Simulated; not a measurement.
**GeS (Pnma): band gap by G0W0 on HSE06**

Aim: the quasiparticle gap of GeS (Pnma), starting from HSE06.

Calculated with an electronic-structure code; HSE06, then G0W0 on it, plane waves, PAW.

**Experimental background.**

- Gap 1.78 eV: optical gap: neutral exciton X, direct transition at Gamma, polarized along armchair; exciton binding not added; photoluminescence and reflectance contrast; 5 K; bulk crystal (“Anisotropic Optical and Vibrational Properties of GeS”, 2021, pmc:8624986).

- Gap 1.778 eV: optical gap: free neutral exciton (X) energy extrapolated to 0 K, armchair polarized, from PL; temperature-dependent photoluminescence, O'Donnell fit; 0 K; bulk crystal (about 50 nm thick flake encapsulated in h-BN) (“Optical properties of orthorhombic germanium sulfide: Unveiling the Anisotropic Nature of Wannier Exciton”, 2023, arxiv:2305.00174).

Most raw output is cut from this account.

In doubt: masses and optical values from hybrid runs of this build are listed as unsure (step 3), which bears on the screening that GW takes from such a start.

## 1. Set-up

It takes space group Pnma (No. 62, orthorhombic). Conventional cell: a = 10.481 Å, b = 3.646 Å, c = 4.299 Å, α = 90.00°, β = 90.00°, γ = 90.00°. Ge has 3 S at 2.44 to 2.45 Å nearest. S has 3 Ge at 2.44 to 2.45 Å nearest. Farther neighbours and most contacts between anions are not listed.

The cell and positions come from the Crystallography Open Database and are kept as given unless a step says otherwise. The default PAW set here is soft_2. Its files were made with PBE.

## 2. The starting point: HSE06

HSE06 mixes in a quarter of exact exchange at short range. Exchange couples all pairs of k points, which makes a full band path dear, so levels are read on the mesh and at chosen points.

This step: DFT, HSE06, plane waves, PAW.

The input, input.yaml:

```yaml
crystal:
  lattice:
    - [10.481, 0.0, 0.0]
    - [0.0, 3.646, 0.0]
    - [0.0, 0.0, 4.299]
  atoms:
    - { symbol: Ge, position: [0.1221, 0.25, 0.1277] }
    - { symbol: Ge, position: [0.3779, 0.75, 0.6277] }
    - { symbol: Ge, position: [0.6221, 0.25, 0.3723] }
    - { symbol: Ge, position: [0.8779, 0.75, 0.8723] }
    - { symbol: S, position: [0.8495, 0.25, 0.5023] }
    - { symbol: S, position: [0.6505, 0.75, 0.0023] }
    - { symbol: S, position: [0.3495, 0.25, 0.9977] }
    - { symbol: S, position: [0.1505, 0.75, 0.4977] }
kpoints:
  mp_grid: { grid: [2, 4, 4] }
  band_path:
    path:
      - [0.0, 0.0, 0.0]
      - [0.5, 0.0, 0.0]
      - [0.5, 0.5, 0.0]
      - [0.0, 0.5, 0.0]
      - [0.0, 0.0, 0.5]
      - [0.5, 0.0, 0.5]
      - [0.5, 0.5, 0.5]
      - [0.0, 0.5, 0.5]
      - [0.0, 0.0, 0.3]
    npoints: 1
hamiltonian:
  xc: hse06
scf:
  occupations: { method: fixed }
  n_extra_bands: 6
output:
  eigenvalues: true
```

Command:

```
$ dft run input.yaml --threads 2 --pin off --max-ram 92160MiB --backend cuda --events-out ev --progress --plain --runs-dir out --devices 1 --max-vram 13GiB  # rebuilt from the run's record
```

The job ended after 29 s (1 × NVIDIA H100 80GB HBM3 (shared by 6 runs) with 2 threads of AMD EPYC 7R13 (Zen 3), shared host; peak memory 1.4 GiB; 36 s of CPU time).

Numbers from this step:

* gap: 1.669 eV
* valence top at: k = (0.000, 0.000, 0.300)
* conduction bottom at: Γ
* least direct gap: 1.709 eV
* exact-exchange fraction: 0.25

The gap is indirect, with the least direct gap 0.04 eV higher.

## 3. One-shot GW

Now the one-shot GW correction: screening in the RPA, then the self-energy of the levels asked for.

This step: G0W0 on HSE06, plane waves, PAW.

input.yaml, the sections that differ from step 2:

```yaml
kpoints:
  mp_grid: { grid: [2, 4, 4] }
scf:
  occupations: { method: fixed }
gw:
  n_empty_bands: 1055
  ecut_chi: 200.0
  qp_bands: [v2, c2]
  qp_kpoints: band_edges
  screening: { model: contour_deformation }
# crystal, hamiltonian: as in step 2
# output: removed
```

Run time: 4.4 min. Hardware: 1 × NVIDIA H100 80GB HBM3 (shared by 6 runs) with 2 threads; peak memory 5.5 GiB; 5.6 min of CPU time.

This step gave:

```
bands summed                                 : 1095
RPA ε∞ on this mesh (eigenvalues)            : 8.674, 9.089, 11.11
plane waves in the screening matrix          : 1057
q-points in the mesh                         : 32
G0W0 gap on the mesh                         : 1.863 eV
k of the valence top                         : 0, 0, 0
k of the conduction bottom                   : 0, 0, 0
starting gap on the mesh                     : 1.710 eV
Z at the valence top                         : 0.7748
Z at the conduction bottom                   : 0.7981
least direct G0W0 gap on the computed points : 1.863 eV
```

The gap on the mesh goes from 1.71 eV to 1.86 eV, a correction of +0.15 eV. Between the two edge states, bare exchange in place of the xc potential would open the gap by 4.79 eV, and correlation takes back 4.63 eV. The start differs from the 1.67 eV found before because this mesh misses an edge.

Limits: finite bands, cutoff and mesh; no spin-orbit coupling; coarse k mesh. v1 is the top filled band, c1 the lowest empty one. The levels before and after the correction (eV, zero at the valence-band top of each column):

```
       conduction bottom  valence top
HSE06               1.71         0.00
 G0W0               1.86         0.00
```

```
       level  occupation  energy (eV)
HSE06   Γ v2           2       -0.951
HSE06   Γ v1           2        0.000
HSE06   Γ c1           0        1.710
HSE06   Γ c2           0        3.227
 G0W0   Γ v2           2       -0.953
 G0W0   Γ v1           2        0.000
 G0W0   Γ c1           0        1.863
 G0W0   Γ c2           0        3.348
```

Mean over the mesh in bins of 0.25 1/Å. The static inverse dielectric function, diagonal by length of q+G:

length of q+G (Å⁻¹), static inverse dielectric function, diagonal and a bar from the least value:
```
     0.33      0.143 
     0.52      0.184 #
     0.76      0.246 ####
     1.00      0.316 ######
     1.25      0.396 #########
     1.50      0.471 ############
     1.76      0.542 ##############
     2.00      0.601 ################
     2.26      0.662 ##################
     2.51      0.714 ####################
     2.76      0.757 ######################
     3.02      0.794 #######################
     3.26      0.825 ########################
     3.50      0.852 #########################
     3.75      0.876 ##########################
     4.00      0.898 ###########################
     4.25      0.916 ###########################
     4.50      0.931 ############################
     4.76      0.943 ############################
     5.00      0.953 #############################
     5.25      0.961 #############################
     5.51      0.967 #############################
     5.75      0.973 #############################
     6.00      0.977 #############################
     6.25      0.981 ##############################
     6.50      0.985 ##############################
     6.75      0.988 ##############################
     7.00      0.990 ##############################
     7.19      0.992 ##############################
```

The parts of the quasiparticle energy at the two band edges (eV; QP = start + Σx + Σc − Vxc):

```
 run               edge  start      Σx     Σc     Vxc     Z    QP
G0W0        valence top   7.21  -17.02   0.96  -15.76  0.77  6.92
G0W0  conduction bottom   8.92   -8.21  -3.68  -11.74  0.80  8.78
```

For a hybrid start, Vxc holds its share of exact exchange.

The mesh misses an edge: the HSE06 gap is 1.71 eV on it and 1.67 eV over the chosen points and its own mesh together. Taking the shift of +0.15 eV as rigid gives 1.82 eV for the zone.

## 4. Outcome

| Property | Result |
| --- | --- |
| HSE06 gap | 1.67 eV, indirect (only 40 meV under the direct gap) |
| G0W0 gap on the mesh | 1.86 eV, from k = Γ to k = Γ |
| G0W0 gap over the zone (rigid shift) | 1.82 eV |
| GW settings | 2×4×4 mesh, 1055 empty bands, screening to 200 eV |
| known limits | not at the basis limit; no spin-orbit coupling; coarse k mesh |

What this shows: G0W0 changes the gap by +0.15 eV, from 1.71 eV to 1.86 eV on the mesh: the valence edge shifts by −0.30 eV and the conduction edge by −0.15 eV on the run's own scale. Z is 0.77 and 0.80 at the edges, as usual for well-defined quasiparticles. The GW step took 4.4 min, about 9.1 times the 29 s of the HSE06 step. Bands and cutoff are finite, so the gap is not at the basis limit. The miss can reach some tenths of an eV and take either sign; the mesh is an error of its own. Against experiment, by G0W0@HSE06: the direct gap of 1.86 eV lies +0.08 eV from the measured 1.78 eV (exciton, 5 K, 2021); the direct gap of 1.86 eV lies +0.08 eV from the measured 1.778 eV (exciton, 0 K, encapsulated, 2023). An exciton line or allowed optical edge lies below the quasiparticle gap by the binding energy; a forbidden edge can push the onset above it. The calculation has static nuclei and no excitons; a measured gap holds zero-point and thermal motion, which mostly lowers it. The 2×4×4 mesh is coarse for this cell (its supercell is 15 Å along the shortest edge). The RPA ε∞ on it, from the HSE06 start, is 8.67, 9.09 and 11.11; such meshes misread the long-range screening, most where the gap is narrow. The many-body steps are scalar-relativistic: spin-orbit coupling is not in them.

[Paths, hosts, dates, memory and timing lines, banners, echoed tables and standing remarks are left out of the program output.]

[Logs are printed without paths, hosts, clocks, repeated set-up lines and the standing remarks that a program may print on its own settings, such as how far it seeks lower states.]

[Runs of the session that timed out or met a known fault of the program may be left out.]

[Cells called generated may have been cut or substituted from an entry of the Crystallography Open Database or the Materials Project.]

[Hosts, paths, dates, database ids (printed as entryN), source tags and the programs' standing remarks are cut or masked in the printed files.]
